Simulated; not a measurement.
Computed results, one entry a study.

```
! title: Angle-resolved view of monolayer H-MoSe2
! method: DFT, PBEsol, plane-wave PAW, default files, scalar-relativistic
! program: unnamed code
! settings of one run: cutoff 420 eV, 12×12×1 k-mesh, Fermi-Dirac occupations, smearing width 0.02 eV, photon energies (21.2, 150, 1486.7, 5414.7, 5950) eV, gaussian fwhm 0.6 eV, lorentzian fwhm at zero 0.2 eV, lorentzian slope 0.08 eV per eV, sample temperature 300 K, light linear, emission gaussian fwhm 0.3 eV, emission angle 30 deg from the normal, DOS method Gaussian, spectral half width 0.2 eV, supercell matrix ([1, 0, 0], [0, 1, 0], [0, 0, 1]), paw, PAW set soft 2
! cost: 7 runs, 65 s in all on 4 threads of Arm Neoverse V1, shared host (the runs of this entry)
! notes: The program’s warnings: structure snapped to symmetry and xc potential rough in thin density. The affinity uses the Kohn–Sham gap, which is too small, so the true affinity is lower and the true ionisation potential usually higher.
! ionisation potential: 5.40 eV
! electron affinity (Kohn–Sham): 3.90 eV
CELL_PARAMETERS angstrom
3.29200 0.00000 0.00000
-1.64600 2.85096 0.00000
0.00000 0.00000 18.22554
ATOMIC_POSITIONS crystal
Se 0.00000 0.00000 0.59052
Mo 0.33333 0.66667 0.49994
Se 0.00000 0.00000 0.40936
```

[Logs are printed without paths, hosts, clocks, repeated set-up lines and the standing remarks that a program may print on its own settings, such as how far it seeks lower states.]

[Hosts, paths, dates, database ids (printed as entryN), source tags and the programs' standing remarks are cut or masked in the printed files.]

[Maps of the electrostatic potential energy from the program leave out the sawtooth potential of an applied field or a dipole correction, so their vacuum need not be flat; work functions include it.]
